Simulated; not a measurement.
**SnSb (Pm-3m): phonons and vibrational spectra**

Wanted: vibrations and spectra of SnSb (Pm-3m); the cell is already relaxed. After the zone centre comes a 4×4×4 q mesh on a 12×12×12 k mesh.

Method: DFT PBEsol, scalar-relativistic, plane waves, PAW; PAW set soft_1.

### 1. The structure

The structure is cubic, space group Pm-3m (No. 221). The conventional cell has a = 3.740 Å, b = 3.740 Å, c = 3.740 Å, α = 90.00°, β = 90.00°, γ = 90.00°. Nearest to Sn lie 8 Sb at 3.24 Å. Sb has 8 Sn at 3.24 Å nearest. Farther neighbours are not listed.

### 2. Linear response at the zone centre

The cell comes from relaxations at this level that are not shown. The zone centre comes first: it holds the modes that light can see, as far as symmetry allows. No field response is asked, since the mesh shows no gap.

input.yaml

```yaml
crystal:
  lattice:
    - [3.7404603322, 0.0, 0.0]
    - [0.0, 3.7404603322, 0.0]
    - [0.0, 0.0, 3.7404603322]
  atoms:
    - { symbol: Sn, position: [0.5, 0.5, 0.5] }
    - { symbol: Sb, position: [0.0, 0.0, 0.0] }
kpoints:
  mp_grid: { grid: [12, 12, 12] }
hamiltonian:
  xc: pbesol
  pseudopotentials: { kind: paw, paw: { folder: soft_1 }, xc_functional: pbe }
scf:
  occupations: { method: methfessel_paxton, width: 0.2 }
output:
  eigenvalues: true
phonons:
  method: dfpt
```

Command:

```bash
dft run input.yaml --threads 4 --pin off --max-ram 10240MiB --backend cpu --events-out ev --progress --plain --runs-dir out
```

Numbers of over 12 decimals in the logs are rounded to 6 here.

Log:

```text
Engine: dft, aarch64-unknown-linux-gnu
Pseudopotentials: kind: paw
Pseudopotential: Sn, paw, valence charge 14, recommended cutoff 420 eV (normal), soft_1/Sn.paw
Pseudopotential: Sb, paw, valence charge 15, recommended cutoff 420 eV (normal), soft_1/Sb.paw
Functional definition: PBEsol
  exchange = pbesol_x
  correlation = pbesol_c
Crystal: 2 atoms, lattice volume = 52.333 Å³
Basis set: ecut = 420 eV, 1021 PW (Γ), exchange–correlation on 54×54×54 points (8 copies of the dense FFT grid, shifted against one another)
Bands: 19, of which v1, the nominal top of the filled ones, is band 15 counted from 1 (14 counted from 0)
Symmetry: 48 space group operations
k-points: 196 of 1728 (irreducible under 8 space group operations, time reversal used)
Non-local potential: Sn, projectors of the file, l = 0: 2, l = 1: 2, l = 2: 2, l = 3: 1
Non-local potential: Sb, projectors of the file, l = 0: 2, l = 1: 2, l = 2: 2, l = 3: 1
PAW form: soft (Blöchl's): semilocal exchange-correlation on the pseudo side does not see the compensation charge
PAW frozen core: Sn, regenerated for the run's functional, and the local potential with it (the file was generated under x = pbe(κ = 0.804, μ = 0.219515), c = pbe(β = 0.066725))
PAW frozen core: Sb, regenerated for the run's functional, and the local potential with it (the file was generated under x = pbe(κ = 0.804, μ = 0.219515), c = pbe(β = 0.066725))
PAW one-centre angular grid: Sn, 590 points (default); XC on 64 Gauss nodes
PAW one-centre angular grid: Sb, 590 points (default); XC on 64 Gauss nodes
Initial density: superposition of atomic densities (chi_scale 0.1, normalization cell, long waves kept (reshape's long-wave potential 0.00 eV rms))
Initial wavefunctions: pseudopotential atomic-orbital guess
Functional: x = pbesol(κ = 0.804, μ = 0.123457), c = pbesol(β = 0.046)
SCF iter   1: F=—  HF=-12357.890639 eV  |F-HF|=—  |Δ(HF+E_count)|=         —  Δρ=1.06e-2  dr2=7.47e-2  ethr=3.10e-3  ⟨swp⟩=5.9  Hψ=18793  notcnv=0
preconditioner: auto → Kerker (q_TF=auto, 2.473 Å⁻¹)  [metal: Δε(μ)=0.005 eV  Ē_g=17.504 eV  σ=0.200 eV  W_gap=0.02  n_scr=18 (ndim 8)  ℏωp=22.4 eV  f_vac=0.000  D(μ)=1.21/eV (n_scr^D=6)]
SCF iter   2: F=—  HF=-12357.871068 eV  |F-HF|=—  |Δ(HF+E_count)|=   1.96e-2  S|Δr|=    0.00e0  Δρ=6.74e-3  dr2=2.94e-2  ethr=2.58e-4  ⟨swp⟩=1.0  Hψ=5293  notcnv=0
SCF iter   3: F=—  HF=-12357.861722 eV  |F-HF|=—  |Δ(HF+E_count)|=   9.35e-3  S|Δr|=    0.00e0  Δρ=1.12e-3  dr2=6.12e-4  ethr=1.01e-4  ⟨swp⟩=3.0  Hψ=6636  notcnv=0
SCF iter   4: F=—  HF=-12357.861529 eV  |F-HF|=—  |Δ(HF+E_count)|=   1.93e-4  S|Δr|=    0.00e0  Δρ=3.11e-4  dr2=7.70e-5  ethr=2.11e-6  ⟨swp⟩=2.0  Hψ=4765  notcnv=0
SCF iter   5: F=—  HF=-12357.861498 eV  |F-HF|=—  |Δ(HF+E_count)|=   3.12e-5  S|Δr|=    0.00e0  Δρ=9.72e-5  dr2=1.01e-5  ethr=2.66e-7  ⟨swp⟩=2.0  Hψ=5548  notcnv=0
SCF iter   6: F=—  HF=-12357.861497 eV  |F-HF|=—  |Δ(HF+E_count)|=   1.50e-6  S|Δr|=    0.00e0  Δρ=2.02e-5  dr2=1.48e-7  ethr=3.50e-8  ⟨swp⟩=2.2  Hψ=4724  notcnv=0
SCF iter   7: F=—  HF=-12357.861495 eV  |F-HF|=—  |Δ(HF+E_count)|=   1.95e-6  S|Δr|=    0.00e0  Δρ=5.72e-6  dr2=1.70e-8  ethr=5.11e-10  ⟨swp⟩=2.0  Hψ=6561  notcnv=0  defer=3
SCF iter   8: F=—  HF=-12357.861495 eV  |F-HF|=—  |Δ(HF+E_count)|=   5.71e-9  S|Δr|=    0.00e0  Δρ=9.48e-7  dr2=4.54e-10  ethr=5.88e-11  ⟨swp⟩=2.0  Hψ=6472  notcnv=0  defer=3
SCF iter   9: F=-12357.861495 eV  HF=-12357.861495 eV  |F-HF|=0.00e0  |Δ(HF+E_count)|=  2.18e-11  S|Δr|=    0.00e0  Δρ=1.38e-7  dr2=8.95e-12  ethr=1.00e-12  ⟨swp⟩=6.1  Hψ=21120  notcnv=0
SCF 1 converged in 9 iterations: F = -12357.861495 eV  dr2 = 8.95e-12
  greatest PAW one-centre occupation: 0.996 electrons in one spin orbital (limit 2), on the Sb atom at site 1 (counted from 0), in its partial waves of l = 2
DFPT response loops at Γ: preconditioner auto → Kerker (q_TF=auto, 2.473 Å⁻¹) (partly filled bands, converged f_vac=0.000); β = 1.00, the filter's whole step (`scf.mixing.beta` (0.50) is not read by the response loops under this deck's `scf.mixing.preconditioner`; to damp them name `kerker` or `kerker_dos`, under which they read `scf.mixing.beta`, and type it under 1.00, their step now; both keys bind the ground state too); Broyden in place of MSR1
SCF converged after 9 iterations
Stability not checked: this state was not tested for a lower state beside it, because cold or Methfessel-Paxton smearing, or corrected tetrahedra, fill the levels in a way that the test cannot read (fill_not_monotonic; see scf.lower_state_search)
Free energy (F): -12357.861495 eV
Harris-Foulkes:  -12357.861495 eV  (|F-HF|=0.00e0)
Internal energy: -12357.860586 eV  (E = F + TS)
E sigma→0 (E₀):  -12357.861268 eV
Entropy (-TS):   -0.000909 eV (-0.454 meV/atom)
Fermi energy:    11.743631 eV
--- Per-component energies (eV) ---
  E_band       = -209.253152
  E_kinetic    = 330.738803
  E_local      = -2359.882726  (includes V_loc(G=0)·N_el)
  E_nonlocal   = 537.804520
  E_hartree    = 1066.163799
  E_xc         = -223.853475
  E_vxc        = -172.282545  (∫ρ·V_xc dr)
  E_paw        = -8761.897245  (= ΣΔE_a)
  E_vpaw       = -677.959208  (= ΣTr[D̂ρ^β])
  E_aug_tail   = 0.000434  (compensation charges beyond the density's cutoff)
  E_ewald      = -2947.551390
  E_core_change = 0.616695  (= ΣΔE_core)
  E_smearing   = -0.000909  (= −TS)
  E_closure    = 0.000000  (closes the sum)
  Σ components = -12357.861495   (vs F -12357.861495, Δ=0.00e0)
--- Band table (eV; the first three rows and the last of 196) ---
  k-point 0: bands = [... 11 lower, 7.9455, 10.3788, 10.3788, 10.3788, 15.1106, 15.1106, 18.8198, 18.8198]
  k-point 1: bands = [... 11 lower, 7.5495, 10.4511, 10.4618, 10.4618, 15.1729, 15.6336, 18.3843, 18.5084]
  k-point 2: bands = [... 11 lower, 6.6134, 10.6622, 10.7088, 10.7088, 15.3602, 16.8423, 17.4981, 17.6952]
  k-point 195: bands = [... 11 lower, 6.5937, 9.1060, 9.1060, 9.1060, 9.9626, 9.9626, 9.9626, 28.3884]
--- Phonons (Γ-DFPT): 2 representative perturbations + reference, on 196 of 1728 k-points (Σ response iterations 6) ---
  k mesh reduced under 8 symmetry operations, with k and −k counted as one. Each operation leaves every solved perturbation unchanged. A smaller set is not used because it would not reduce the number of displacements times k-points to solve
  ASR residual: 4.380e-5 → 0.000e0 eV/Å²; symmetrization residual: 1.111e-5 eV/Å²
  ASR residual per site (eV/Å²): 4.38e-5 2.49e-5
  Γ frequencies (cm⁻¹): 0.00 0.00 0.00 80.02 80.02 80.02
  non-analytic LO–TO correction: not included (Born effective charges unavailable; polar crystals: no LO–TO splitting at Γ)
```

The job ended after 15 s (4 threads of Arm Neoverse V1, shared host; peak memory 0.81 GiB).

This step gave:

| Property | Result |
| --- | --- |
| volume per atom | 26.17 Å³ |
| gap on the k-mesh | 0 eV |
| sum-rule residual before enforcement | 4.38e-5 eV/Å² |
| point group | m-3m |
| highest optical mode at the zone centre (no LO-TO term) | 80.02 cm⁻¹ |
| lowest optical zone-centre mode | 80.02 cm⁻¹ |

Patterns of degenerate modes are one choice out of their space. Modes at Γ, with each element's share of the kinetic energy:

| mode | frequency (cm⁻¹) | symmetry | Sn % | Sb % |
| --- | --- | --- | --- | --- |
| 1 | 0.0 | acoustic | 49 | 51 |
| 2 | 0.0 | acoustic | 49 | 51 |
| 3 | 0.0 | acoustic | 49 | 51 |
| 4 | 80.0 | T1u | 51 | 49 |
| 5 | 80.0 | T1u | 51 | 49 |
| 6 | 80.0 | T1u | 51 | 49 |

Displacements in mode 4 (80.0 cm⁻¹), the largest set to 1:
```
Sn1  0.00  0.00  1.00
Sb2  0.00  0.00 -0.97
```

Before it was imposed, the acoustic sum rule was missed by 4.4e-5 eV/Å². Small misses are needed for a sound result but don't prove that mesh and cutoff are converged. The lowest optical mode is real, 80.0 cm⁻¹.

### 3. The dispersion

Stability and thermal properties need the whole zone. Linear response on a 4×4×4 q mesh gives force constants as far as a supercell of that size would.

input.yaml, as its differences from that of step 2:

```diff
@@ -19 +19,8 @@
   method: dfpt
+  qmesh: [4, 4, 4]
+  temperatures: { t_max: 1000, t_step: 50 }
+  qpath:
+    path:
+      - [[0.0, 0.0, 0.0], [0.0, 0.5, 0.0], [0.5, 0.5, 0.0], [0.0, 0.0, 0.0], [0.5, 0.5, 0.5], [0.0, 0.5, 0.0]]
+      - [[0.5, 0.5, 0.5], [0.5, 0.5, 0.0]]
+    npoints: 10
```

Log:

```text
[...]
Crystal: 2 atoms, lattice volume = 52.333 Å³
Basis set: ecut = 420 eV, 1021 PW (Γ), exchange–correlation on 54×54×54 points (8 copies of the dense FFT grid, shifted against one another)
Bands: 19, of which v1, the nominal top of the filled ones, is band 15 counted from 1 (14 counted from 0)
Symmetry: 48 space group operations
k-points: 84 of 1728
[...]
SCF iter   1: F=—  HF=-12357.890672 eV  |F-HF|=—  |Δ(HF+E_count)|=         —  Δρ=1.06e-2  dr2=7.47e-2  ethr=3.10e-3  ⟨swp⟩=6.0  Hψ=8063  notcnv=0
[...]
SCF iter   9: F=-12357.861495 eV  HF=-12357.861495 eV  |F-HF|=1.82e-12  |Δ(HF+E_count)|=  3.09e-11  S|Δr|=    0.00e0  Δρ=1.38e-7  dr2=8.95e-12  ethr=1.00e-12  ⟨swp⟩=6.1  Hψ=8983  notcnv=0
SCF 1 converged in 9 iterations: F = -12357.861495 eV  dr2 = 8.95e-12
[...]
phonons: the bands overlap, so this run is a metal and interpolates without the dipole-dipole term. If the crystal is really an insulator or semiconductor, its LO-TO splitting is missing
NSCF: frozen V_eff on 84 k-points
WARN: eigensolver did not converge in 12 slots of this pass, the one above among them; of largest residual over every band (k=82): 1 band(s) unlocked (lowest unlocked band 18, counted from 0; max residual 1.12e-3 eV among the unlocked bands, 1.12e-3 eV over every band); of lowest unlocked band (k=53): band 18
[...]
DFPT response loops at q = (0, 0, 0) (fractional): preconditioner auto → Kerker (q_TF=auto, 2.473 Å⁻¹) (partly filled bands, converged f_vac=0.000); β = 1.00, the filter's whole step (`scf.mixing.beta` (0.50) is not read by the response loops under this deck's `scf.mixing.preconditioner`; to damp them name `kerker` or `kerker_dos`, under which they read `scf.mixing.beta`, and type it under 1.00, their step now; both keys bind the ground state too); Broyden in place of MSR1
[...]
SCF converged after 9 iterations
[...]
Free energy (F): -12357.861495 eV
[...]
Internal energy: -12357.860586 eV  (E = F + TS)
E sigma→0 (E₀):  -12357.861268 eV
Entropy (-TS):   -0.000909 eV (-0.454 meV/atom)
Fermi energy:    11.743631 eV
[...]
--- Band table (eV; the first three rows and the last of 84) ---
  k-point 0: bands = [... 11 lower, 7.9455, 10.3788, 10.3788, 10.3788, 15.1106, 15.1106, 18.8198, 18.8198]
  k-point 1: bands = [... 11 lower, 7.5495, 10.4511, 10.4618, 10.4618, 15.1729, 15.6336, 18.3843, 18.5084]
  k-point 2: bands = [... 11 lower, 6.6134, 10.6622, 10.7088, 10.7088, 15.3602, 16.8423, 17.4981, 17.6952]
  k-point 83: bands = [... 11 lower, 6.5937, 9.1060, 9.1060, 9.1060, 9.9626, 9.9626, 9.9626, 28.3884]
--- Phonons (Γ-DFPT): 2 representative perturbations + reference (Σ response iterations 6) ---
  ASR residual: 5.728e-5 → 0.000e0 eV/Å²; symmetrization residual: 3.145e-6 eV/Å²
  ASR residual per site (eV/Å²): 5.73e-5 4.77e-5
  Γ frequencies (cm⁻¹): 0.00 0.00 0.00 80.02 80.02 80.02
--- Phonons (arbitrary-q DFPT): 10 irreducible q on the 4×4×4 mesh ---
  q = [0.0000, 0.0000, 0.0000] (star 1, of the zone-centre solve; hermiticity 4.44e-6, symmetrization 1.86e-11): -0.00 0.00 0.00 80.02 80.02 80.02
  q = [0.0000, 0.0000, 0.2500] (star 6, 4 solved perturbations in 1848 linear systems a pass and spin channel, the states on 588 of 1728 k-point pairs; hermiticity 5.32e-6, symmetrization 7.05e-12): 38.43 38.43 53.17 66.75 67.96 67.96
[...]
q = [0.0000, 0.2500, -0.5000] (star 12, 6 solved perturbations on 588 of 1728 k-point pairs; hermiticity 3.25e-5, symmetrization 3.42e-13): 17.46 37.91 46.97 49.93 86.15 90.42
[...]
sum rule: each row above includes the acoustic sum rule's correction from the zone centre's row sums; it moved no ω² by more than (0.36 cm⁻¹)²
  mesh force constants: q→R imaginary residual 2.96e-18; ASR residual 5.728e-5 → 0.000e0 eV/Å²; symmetrization residual 6.661e-16 eV/Å²
  interpolated dispersion: 62 rows × 6 modes
  density of states and harmonic sums: on the 20×20×20 q-mesh, interpolated from the force constants of a 4×4×4 supercell (no non-analytic term)
  largest difference from the sums on the solved wave vectors: F 1.96e-2 eV, S 2.67e-5 and C_V 7.09e-6 eV/K
  zero-point energy: 0.022061 eV/cell   skipped modes (ω ≤ 0): 103, of them read as no rigid motion or as one in doubt: 100 (3.631e-1 modes/cell left out, lowest -52.26 cm⁻¹)   left out of the sums: 6.06e-2 of the cell's modes: C_V's classical limit lies that fraction below 3 k_B per atom; for a crystal, a wire or a layer, F and S can be off by more, and a phonons.interpolated_qmesh denser along its periods is the remedy for the sampling
```

The job ended after 7.2 min (4 threads; peak memory 2.5 GiB).

Numbers from this step:

| Quantity | Value |
| --- | --- |
| sum-rule residual before enforcement | 5.73e-5 eV/Å² |
| lowest frequency on the path | -52.26 cm⁻¹ |
| highest frequency on the path or at a solved wavevector | 99.3 cm⁻¹ |
| lowest mode on the q mesh (acoustic modes at Γ apart) | -52.26 cm⁻¹ |

Frequencies (cm⁻¹) solved at each irreducible wavevector; negative means imaginary. Frequencies by wavevector, by row:

```csv
q in reciprocal lattice units,star,mode 1,mode 2,mode 3,mode 4,mode 5,mode 6
0 0 0,1,0,0,0,80,80,80
0 0 0.25,6,38.4,38.4,53.2,66.8,68,68
0 0 -0.5,3,50.8,50.8,64,64,91.4,94.7
0 0.25 0.25,12,24.9,45.2,57.1,57.6,83.7,89
0 0.25 -0.5,12,17.5,37.9,47,49.9,86.2,90.4
0 -0.5 -0.5,3,-52.3,25.1,28.9,28.9,90.5,90.5
0.25 0.25 0.25,8,21.9,49.3,49.3,81.8,81.8,83.7
0.25 0.25 -0.5,12,-26,36.8,76.7,78.2,83.4,86
0.25 -0.5 -0.5,6,54.4,54.4,55.9,67,97.9,97.9
-0.5 -0.5 -0.5,1,89.2,89.2,89.2,94.2,94.2,94.2
```

Interpolated from a 4×4×4 q mesh. The phonon branches at the labelled points (cm⁻¹):

```csv
point,branch 1,branch 2,branch 3,branch 4,branch 5,branch 6
Γ,0,0,0,80,80,80
halfway,38,38,53,67,68,68
X,51,51,64,64,91,95
halfway,18,38,47,50,86,90
M,-52,25,29,29,90,90
halfway,25,45,57,58,84,89
Γ,0,0,0,80,80,80
halfway,22,49,49,82,82,84
R,89,89,89,94,94,94
halfway,-26,37,77,78,83,86
X,51,51,64,64,91,95
jump to R,89,89,89,94,94,94
halfway,54,54,56,67,98,98
M,-52,25,29,29,90,90
```

The phonon branches as a text plot (rows in cm⁻¹):

```
     96 |      ***                          ******      *******
     90 |      ***************             ** ******   ****    **
     84 |     *     *      ***         ***** *  * *****   **
     77 |***                  ********** ** **      **      *
     71 |  ****                **          *     *   **    **
     65 |   ******            **    *                 ****  **
     58 |         *          ***    *    ** *     *    **    *
     52 |   *  *** *       **        ** *         *    ***   *
     46 |    **   * *     *  ** *                  *  * *     *
     39 |   *     ****   *             *            *         **
     33 |          **** *  **  *           *         * *       **
     27 |  *          ********  *  * **            *            *
     20 | *                      *      *
     14 | *                      *       **
      8 |*                    *
      1 |                         * *
     -5 |
    -11 |                 *      * *
    -18 |                      **                     *       *
    -24 |           *                               *
    -30 |                                            *
    -37 |            *   *
    -43 |             *                                        *
    -49 |              **                                       *
         Γ      X      M          Γ            R        X|R     M
```

(Part 1 of 2 ends here.)

[Logs are printed without paths, hosts, clocks, repeated set-up lines and the standing remarks that a program may print on its own settings, such as how far it seeks lower states.]

[Hosts, paths, dates, database ids (printed as entryN), source tags and the programs' standing remarks are cut or masked in the printed files.]
